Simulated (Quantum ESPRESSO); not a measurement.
# Angle-resolved view of monolayer MgCl2, strain -4 %, part 5 of 5

Wanted: the bands by layer, the work function or ionisation potential, and valence spectra of monolayer MgCl2, strain -4 %.

Quantum ESPRESSO 7.5; DFT, PBEsol, plane waves, ultrasoft GBRV pseudopotentials, scalar-relativistic.

So far: The structure; Relaxing the atoms; Self-consistent run; Planar potential and vacuum level; Projected DOS and spectra; Bands by layer.

## (6) Bands by layer (continued)

A(k,E), top over k along the path and E. Zero: valence-band maximum.

Ten even steps from '_' (0.00 eV⁻¹) to '@' (1.13 eV⁻¹), each cell a mean:
```
++++++==::..::::..--..______..==::____........______--++++++
..____________..::..::------::__....______________________..
__________________::--..__..::::____________________________
______________________::::::________________________________
____________________________________________________________
____________________________________________________________
____________________________________________________________
____________________________________________________________
____________________________________________________________
____________________________________________________________
____________________________________________________________
__________________....::----====++**########++::____________
----======++++%%%%%%%%##******++++++++====--++%%%%##**==----
%%%%%%%%%%%%##++====**@@@@%%==--::::::::----====++**##%%%%%%
++++++****##########++::::--**##++==--::::::::::----==++++++
------::::--====--------------==++==..........______..::----
----------..______________________::++**************++====--
____________________________________________________________
____________________________________________________________
____________________________________________________________
____________________________________________________________
____________________________________________________________
```
Columns: k along the path (Å⁻¹) from 0 to 2.84; rows upwards: E (eV) from -6.19 to 7.21.

A(k,E), middle over k along the path and E. Zero: valence-band maximum.

Values in eV⁻¹, 12 rows by 16 columns, each cell a mean:
```
0.37 0.36 0.14 0.18 0.17 0.11 0.11 0.11 0.14 0.17 0.18 0.17 0.03 0.04 0.34 0.37
0.01 0.01 0.00 0.00 0.05 0.15 0.15 0.15 0.12 0.01 0.00 0.00 0.00 0.00 0.01 0.01
0.00 0.00 0.00 0.00 0.00 0.01 0.01 0.01 0.00 0.00 0.00 0.00 0.00 0.00 0.00 0.00
0.00 0.00 0.00 0.00 0.00 0.00 0.00 0.00 0.00 0.00 0.00 0.00 0.00 0.00 0.00 0.00
0.00 0.00 0.00 0.00 0.00 0.00 0.00 0.00 0.00 0.00 0.00 0.00 0.00 0.00 0.00 0.00
0.00 0.00 0.00 0.00 0.00 0.01 0.01 0.01 0.01 0.01 0.01 0.01 0.00 0.00 0.00 0.00
0.03 0.04 0.06 0.08 0.11 0.11 0.11 0.11 0.12 0.11 0.09 0.08 0.07 0.06 0.04 0.03
0.47 0.45 0.40 0.35 0.31 0.30 0.29 0.29 0.28 0.27 0.29 0.30 0.34 0.40 0.45 0.47
0.09 0.13 0.19 0.22 0.22 0.24 0.24 0.24 0.24 0.25 0.21 0.18 0.18 0.15 0.12 0.09
0.07 0.05 0.02 0.01 0.01 0.01 0.01 0.01 0.01 0.01 0.06 0.08 0.07 0.05 0.06 0.07
0.00 0.00 0.00 0.00 0.00 0.00 0.00 0.00 0.00 0.00 0.00 0.00 0.00 0.00 0.00 0.00
0.00 0.00 0.00 0.00 0.00 0.00 0.00 0.00 0.00 0.00 0.00 0.00 0.00 0.00 0.00 0.00
```
Columns: k along the path (Å⁻¹) from 0 to 2.84; rows upwards: E (eV) from -6.19 to 7.21.

Peaks of A(k,E) at the labelled points: for each region the eleven nearest the zero at most, each over 6 % of that point's highest, and the highest may be left out; weight and spread sum the levels within three half widths or 0.3 eV, so near peaks share levels. Peaks of the spectral function, the first 40 of 54 rows:

```csv
point,weight on,E (eV),A (1/eV),weight near the peak,rms spread of levels (eV)
M,total,-2.93,4.04,1,0
M,total,-1.99,4.184,1,0
M,total,-1.49,4.377,1,0
M,total,-1.09,8.295,2,0
M,total,-0.71,4.385,1,0
M,total,6.73,7.938,2,0
M,top,-2.93,1.182,0.292,0
M,top,-1.99,1.448,0.349,0
M,top,-1.49,1.359,0.312,0
M,top,-1.09,2.225,0.53,0
M,top,-0.71,1.569,0.367,0
M,top,6.73,1.896,0.478,0
M,middle,-2.93,0.51,0.127,0
M,middle,-1.99,0.206,0.044,0
M,middle,-1.49,0.538,0.118,0
M,middle,-1.09,1.834,0.455,0
M,middle,-0.73,0.229,0.036,0
M,middle,6.73,1.815,0.457,0
Γ,total,-2.13,4.067,1,0
Γ,total,-1.23,8.101,2,0
Γ,total,-0.83,4.413,1,0
Γ,total,-0.13,8.058,2,0
Γ,total,5.29,3.953,1,0
Γ,total,6.33,3.963,1,0
Γ,top,-2.13,1.069,0.262,0
Γ,top,-1.23,2.619,0.649,0
Γ,top,-0.83,1.22,0.271,0
Γ,top,-0.13,2.834,0.705,0
Γ,top,5.29,1.037,0.262,0
Γ,top,6.33,1.183,0.299,0
Γ,middle,-2.13,1.136,0.283,0
Γ,middle,-1.23,0.692,0.166,0
Γ,middle,-0.83,0.772,0.185,0
Γ,middle,-0.13,0.434,0.105,0
Γ,middle,5.29,0.726,0.184,0
Γ,middle,6.33,0.524,0.132,0
X,total,-2.95,4.01,1,0
X,total,-1.93,4.055,1,0
X,total,-1.05,8.196,2,0.004
X,total,-0.73,4.5,1,0
```

States with weight above 0.08 nearest the zero at M of the zone, within the window kept, -2.9 to 7.5 eV (levels that the program groups as degenerate share a row):

```csv
E (eV),"weight, total","weight, top","weight, middle"
-2.93,1.00,0.29,0.13
-1.99,1.00,0.35,0.04
-1.50,1.00,0.31,0.12
-1.09,2.00,0.53,0.46
-0.71,1.00,0.37,0.04
6.73,2.00,0.48,0.46
```

States with weight above 0.08 nearest the zero at Γ of the zone, within the window kept, -2.9 to 7.5 eV (levels that the program groups as degenerate share a row):

```csv
E (eV),"weight, total","weight, top","weight, middle"
-2.13,1.00,0.26,0.28
-1.22,2.00,0.65,0.17
-0.83,1.00,0.27,0.18
-0.13,2.00,0.70,0.10
5.30,1.00,0.26,0.18
6.34,1.00,0.30,0.13
```

States with weight above 0.08 nearest the zero at X of the zone, within the window kept, -2.9 to 7.5 eV (levels that the program groups as degenerate share a row):

```csv
E (eV),"weight, total","weight, top","weight, middle"
-2.94,1.00,0.53,0.14
-1.92,1.00,0.20,0.19
-1.05,1.00,0.00,0.07
-1.04,1.00,0.11,0.18
-0.72,1.00,0.33,0.12
0.00,1.00,0.70,0.06
7.11,1.00,0.14,0.24
```

## (7) Results

```
ionisation potential          : 8.00 eV
electron affinity (Kohn–Sham) : 2.70 eV
```

**Reading.** The valence top of monolayer MgCl2, strain -4 % lies 8.00 eV below the vacuum and the lowest empty level 2.70 eV. The gap on the path is indirect, from X to Γ. At 21.2 eV the valence spectrum has its highest listed peaks within 10.8 eV at 1.0 eV (Cl 3p), 1.7 eV (Cl 3p) and 2.7 eV (Cl 3p). At 1486.7 eV the valence spectrum has its highest listed peaks within 13 eV at 1.0 eV (Cl 3p), 1.7 eV (Cl 3p) and 12.8 eV (Cl 3s). The shell named is the one with most of the intensity, cross sections included, not always the one with most states there. In the main run, from 1486.7 eV towards hard X-rays the Cl 3s share grows by 32 points, as its cross section falls more slowly with photon energy than those of the shells it gains on. The structure comes from a computed Materials Project entry, not from a measurement. The strain counts from the parent's lattice, not from this functional's own. The affinity uses the Kohn–Sham gap, which is too small, so the true affinity is lower and the true ionisation potential usually higher.

Wall times in the study that this comes from, which may hold more runs than are used here (MgCl2, 3 atoms, cutoff 544.2 eV), on shared hosts:

| program | run | level | k-mesh | hardware | wall time |
| --- | --- | --- | --- | --- | --- |
| Quantum ESPRESSO's pw.x | relaxation of atoms | PBEsol+D3(BJ) | 6×6×1 | 4 MPI ranks of Intel Xeon at 2.50GHz (Skylake/Cascade Lake) | 3.3 min |
| Quantum ESPRESSO's pw.x | SCF | PBEsol | 8×8×1 | 4 MPI ranks of Intel Xeon at 2.50GHz (Skylake/Cascade Lake) | 56 s |
| Quantum ESPRESSO's pp.x and average.x | post-processing | PBEsol | 8×8×1 | 1 thread of Intel Xeon at 2.50GHz (Skylake/Cascade Lake) | 5.8 s |
| Quantum ESPRESSO's projwfc.x | projections | PBEsol | 8×8×1 | 4 MPI ranks of Intel Xeon at 2.50GHz (Skylake/Cascade Lake) | 2.7 s |
| Quantum ESPRESSO's pw.x | bands at fixed density | PBEsol | – | 4 MPI ranks of Intel Xeon at 2.50GHz (Skylake/Cascade Lake) | 61 s |

Each time is that of one step. Some steps read the files of earlier runs, which need not all be listed here.

[Logs are printed without paths, hosts, clocks, repeated set-up lines and the standing remarks that a program may print on its own settings, such as how far it seeks lower states.]

[Hosts, paths, dates, database ids (printed as entryN), source tags and the programs' standing remarks are cut or masked in the printed files.]

[Maps of the electrostatic potential energy from the unnamed code leave out the sawtooth potential of an applied field or a dipole correction, so their vacuum need not be flat; work functions include it.]
